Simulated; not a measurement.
# As2O3 (layers cut from the bulk crystal): band gap by G0W0 on PBE, part 2 of 2

How far does one-shot GW move the PBE gap of As2O3 (layers cut from the bulk crystal)?

PBE, then G0W0 on it, plane waves, PAW. Known limits of the many-body steps: finite bands, screening cutoff and k mesh; no spin-orbit coupling in G0W0; folded zone; screening cutoff under 40 eV in some runs.

So far. Step 2 (Bands along the symmetry lines): Over mesh and path the gap is 4.028 eV, in a supercell, where edges may be folded. The program's warnings for this run: xc potential rough in thin density. Step 3 (One-shot GW): Over 5 of 6 irreducible mesh points the G0W0 gap is 6.723 eV, in a supercell, where edges may be folded. The PBE gap of this run on the mesh is 4.028 eV. The two states that bound the G0W0 gap lie that far apart at the start, so the correction of the gap is 6.723 − 4.028 = +2.695 eV.

**4. Spin-orbit coupling in PBE**

This run has two-component orbitals with spin-orbit coupling.

This step: DFT, PBE with spin-orbit coupling, plane waves, PAW; PAW set soft_1.

Input file input.yaml:

```yaml
crystal:
  lattice:
    - [8.6588920235, 0.0, 0.0]
    - [0.0, 4.533718059, 0.0]
    - [0.0, 0.0, 26.4]
  atoms:
    - { symbol: As, position: [0.376900901, 0.3896204861, 0.4692632391] }
    - { symbol: O, position: [1.0079575787, 0.1956647262, 0.4719680831] }
    - { symbol: O, position: [0.5085767173, 0.6955121836, 0.4720436239] }
    - { symbol: O, position: [0.2187790105, 0.5841297016, 0.4997509799] }
    - { symbol: As, position: [0.8763554928, 0.8896309025, 0.4694412533] }
    - { symbol: As, position: [0.0611713772, 0.3896309025, 0.5305587467] }
    - { symbol: O, position: [0.7187478595, 0.0841297016, 0.5002490201] }
    - { symbol: O, position: [0.4289501527, 0.1955121836, 0.5279563761] }
    - { symbol: O, position: [0.9295692913, 0.6956647262, 0.5280319169] }
    - { symbol: As, position: [0.560625969, 0.8896204861, 0.5307367609] }
  periodic: [true, true, false]
kpoints:
  mp_grid: { grid: [2, 4, 1] }
  band_path:
    path: [[0.0, 0.0, 0.0], [0.5, 0.0, 0.0], [0.5, 0.5, 0.0], [0.0, 0.5, 0.0]]
    npoints: 1
hamiltonian:
  xc: pbe
  pseudopotentials: { kind: paw_fr, paw: { folder: soft_1 } }
scf:
  occupations: { method: fixed }
  n_extra_bands: 14
magnetization:
  noncollinear: true
  spin_orbit: true
output:
  eigenvalues: true
```

Started as:

```
$ dft run input.yaml --threads 4 --pin off --max-ram 17510MiB --backend cpu --events-out ev --progress --plain --runs-dir out
```

Numbers of over 12 decimals in the logs are rounded to 6 here.

The log of the run:

```text
[...]
non-collinear run that drives no moment, with spin-orbit: no starting moment large enough to seed its density (crystal.atoms[].spin), no starting occupations that ask for one, no magnetisation constraint and no magnetic field, so the semilocal B_xc is pinned to zero
Crystal: 10 atoms, lattice volume = 1036.384 Å³
Basis set: ecut = 420 eV, 20291 PW (Γ)
Bands: 110, of which v1, the nominal top of the filled ones, is band 96 counted from 1 (95 counted from 0)
Symmetry: 2 space group operations + 2 with time reversal
[...]
k-points: 6 of 8 (time reversal used)
Projection manifold: j_resolved (fully-relativistic pseudo-atomic orbitals)
[...]
SCF iter   1: F=—  HF=-22836.228619 eV  |F-HF|=—  |Δ(HF+E_count)|=         —  Δρ=5.81e-2  dr2=3.53e1  dr2_m=0.00e0 (ungated)  ethr=3.10e-3  |M|=0.00e0 ∫|m|=0.00e0 μB  |m|>n=0.0e0 m-floor=0.0e0 τ_xc=0.0e0  β_m=0.30  ⟨swp⟩=6.3  Hψ=2801  notcnv=0  defer=42
[...]
spin=Noncollinear: Resta preconditioning applied to the charge; magnetization (m_x, m_y, m_z) channels mix plain (no charge-response kernel on spin).
SCF iter   2: F=—  HF=-22827.204094 eV  |F-HF|=—  |Δ(HF+E_count)|=    9.02e0  Δρ=1.66e-2  dr2=1.92e0  dr2_m=0.00e0 (ungated)  ethr=3.10e-3  |M|=0.00e0 ∫|m|=0.00e0 μB  |m|>n=0.0e0 m-floor=0.0e0 τ_xc=0.0e0  β_m=0.33  ⟨swp⟩=4.3  Hψ=1296  notcnv=0  defer=60
[...]
SCF iter  10: F=-22826.826177 eV  HF=-22826.826177 eV  |F-HF|=1.60e-8  |Δ(HF+E_count)|=   1.13e-7  Δρ=2.72e-6  dr2=5.00e-8  dr2_m=0.00e0 (ungated)  ethr=1.04e-10  |M|=0.00e0 ∫|m|=0.00e0 μB  |m|>n=0.0e0 m-floor=0.0e0 τ_xc=0.0e0  ⟨swp⟩=21.0  Hψ=3812  notcnv=0
SCF 1 converged in 10 iterations: F = -22826.826177 eV  dr2 = 5.00e-8
[...]
SCF converged after 10 iterations
Magnetization: |M| = 0.0000 μB,  M = (+0.0000, +0.0000, +0.0000) μB
Absolute magnetization: 0.0000 μB (∫|m|)
  site 0: m = (+0.0000, +0.0000, +0.0000) μB, |m| = 0.0000 μB  (R = 0.74 Å)
  site 1: m = (+0.0000, +0.0000, +0.0000) μB, |m| = 0.0000 μB  (R = 0.74 Å)
  site 2: m = (+0.0000, +0.0000, +0.0000) μB, |m| = 0.0000 μB  (R = 0.74 Å)
  site 3: m = (+0.0000, +0.0000, +0.0000) μB, |m| = 0.0000 μB  (R = 0.75 Å)
  site 4: m = (+0.0000, +0.0000, +0.0000) μB, |m| = 0.0000 μB  (R = 0.74 Å)
  site 5: m = (+0.0000, +0.0000, +0.0000) μB, |m| = 0.0000 μB  (R = 0.74 Å)
  site 6: m = (+0.0000, +0.0000, +0.0000) μB, |m| = 0.0000 μB  (R = 0.75 Å)
  site 7: m = (+0.0000, +0.0000, +0.0000) μB, |m| = 0.0000 μB  (R = 0.74 Å)
  site 8: m = (+0.0000, +0.0000, +0.0000) μB, |m| = 0.0000 μB  (R = 0.74 Å)
  site 9: m = (+0.0000, +0.0000, +0.0000) μB, |m| = 0.0000 μB  (R = 0.74 Å)
Free energy (F): -22826.826177 eV
[...]
Internal energy: -22826.826177 eV  (E = F + TS)
E sigma→0 (E₀):  -22826.826177 eV
Fermi energy:    -6.063431 eV
[...]
--- Band table (eV; the first three rows and the last of 6) ---
  k-point 0: bands = [... 92 lower, -6.7519, -6.7519, -6.0634, -6.0634, -2.0440, -2.0440, -1.7866 (-1.7866°), -1.7866 (-1.7866°), ... 10 higher]
  k-point 1: bands = [... 92 lower, -6.9805, -6.9703, -6.3865, -6.3800, -1.8084, -1.7925, -1.6659, -1.6009, ... 10 higher]
  k-point 2: bands = [... 92 lower, -6.8509, -6.8509, -6.8458, -6.8458, -1.7095, -1.7095, -1.7054, -1.7054, ... 10 higher]
  k-point 5: bands = [... 92 lower, -6.7798, -6.7798, -6.7797, -6.7797, -1.5050, -1.5050, -1.5048, -1.5048, ... 10 higher]
  ° read free of the cell's end (the report's vacuum.weakly_bound_levels)
```

It took 56 s on 4 threads of Intel Xeon 6975P-C (Granite Rapids), shared host; peak memory 7 GiB; 3.7 min of CPU time.

This step gave:

```yaml
gap: 4.019 eV
valence_top_at: Γ
conduction_bottom_at: Γ
least_direct_gap: 4.019 eV
cell_height: 26.40 Å
thickness_between_outer_atoms: 1.623 Å
ionisation_potential_top_face: 6.063 eV
electron_affinity_top_face: 2.044 eV
```

Over mesh and listed points the gap is 4.019 eV, in a supercell, where edges may be folded. PBE+SOC against PBE: 4.019 − 4.028 = −0.009 eV, with the same mesh, set of files (read in its fully relativistic form for the spin-orbit run) and cutoff, and both edges at the same k points. The spin-orbit run sees mesh and listed points alone, so its gap is an upper bound: the coupling can move an edge off these points, the more so as this crystal has no centre of inversion, and the change over the zone, its sign included where it is small, is not known.

**5. The runs together**

Each gap is the least one over the points named; times are wall times on shared hosts, not benchmarks. A G0W0 time includes the run's own self-consistent start. Runs with listed points see these and the mesh alone, so an edge that moves elsewhere is missed. Rows marked * are further runs, not shown as steps, whose inputs differ from the G0W0 step on the same start in the columns given; solver thresholds can differ too.

```tsv
level	mesh	files, cutoff	bands summed, screening	points	gap (eV)	valence top	conduction bottom	least direct gap (eV)	time
PBE	2×4×1	soft_1 PAW, 420 eV	-	mesh and path	4.028	Γ	Γ	4.028	18 s
PBE+SOC	2×4×1	soft_1 PAW, 420 eV	-	mesh and listed points	4.019	Γ	Γ	4.019	56 s
G0W0@PBE*	2×4×1	soft_1 PAW, 420 eV	396, 28 eV	5 of 6 irreducible mesh points	6.922	Γ	Γ	6.922	97 s
G0W0@PBE	2×4×1	soft_1 PAW, 420 eV	880, 50 eV	5 of 6 irreducible mesh points	6.723	Γ	Γ	6.723	7.1 min
```

**6. Results**

| Item | Value |
| --- | --- |
| PBE gap over mesh and path | 4.028 eV, in a supercell, where edges may be folded |
| G0W0@PBE gap over 5 of 6 irreducible mesh points | 6.723 eV, in a supercell, where edges may be folded |
| PBE+SOC gap over mesh and listed points | 4.019 eV |
| GW settings | 2×4×1 mesh, 832 empty bands, screening to 50 eV, PAW set soft_1 files |
| known limits | finite bands, screening cutoff and k mesh; no spin-orbit coupling in G0W0; folded zone; screening cutoff under 40 eV in some runs |

**Reading.** Over 5 of 6 irreducible mesh points the G0W0 gap is 6.723 eV, in a supercell, where edges may be folded. The PBE gap of this run on the mesh is 4.028 eV. The two states that bound the G0W0 gap lie that far apart at the start, so the correction of the gap is 6.723 − 4.028 = +2.695 eV. The valence state moves by −7.090 − (−6.063) = −1.027 eV and the conduction state by −0.367 − (−2.034) = +1.667 eV, on the run's own scale; how far single levels stand from their limit in bands is not shown. No level off the mesh was corrected, so the G0W0 gap over the whole zone is not known from these runs. From 396 bands and 28 eV to 880 bands and 50 eV the gap moves by 6.723 − 6.922 = −0.199 eV; bands and screening cutoff rise together, so their parts are not told apart. Two runs can't test a law of convergence, so the limit is not known. PBE+SOC against PBE: 4.019 − 4.028 = −0.009 eV, with the same mesh, set of files (read in its fully relativistic form for the spin-orbit run) and cutoff, and both edges at the same k points. The spin-orbit run sees mesh and listed points alone, so its gap is an upper bound: the coupling can move an edge off these points, the more so as this crystal has no centre of inversion, and the change over the zone, its sign included where it is small, is not known. What spin-orbit coupling does to the G0W0 levels was not computed, so no sum with the G0W0 gap is formed. The G0W0 runs are scalar-relativistic. The cell of 10 atoms is not primitive: within 0.02 Å a cell of 5 atoms repeats. Its zone is folded, so k points refer to this cell and don't show whether the crystal's gap is direct. No pair of G0W0 runs that differ in the mesh alone is shown (2×4×1 is a supercell whose nearest images lie 17 Å apart), so the error from the mesh is not known here. G0W0 is shown with one set of atomic data (soft_1 PAW), so the error from the files is not known here. A screening cutoff under 40 eV is crude: G0W0@PBE with 396 bands at 28 eV.

[Paths, hosts, dates, memory and timing lines, banners, echoed tables and standing remarks are left out of the program output.]

[Logs are printed without paths, hosts, clocks, repeated set-up lines and the standing remarks that a program may print on its own settings, such as how far it seeks lower states.]

[Runs of the session that timed out or met a known fault of the program may be left out.]

[Cells called generated may have been cut or substituted from an entry of the Crystallography Open Database or the Materials Project.]

[Hosts, paths, dates, database ids (printed as entryN), source tags and the programs' standing remarks are cut or masked in the printed files.]
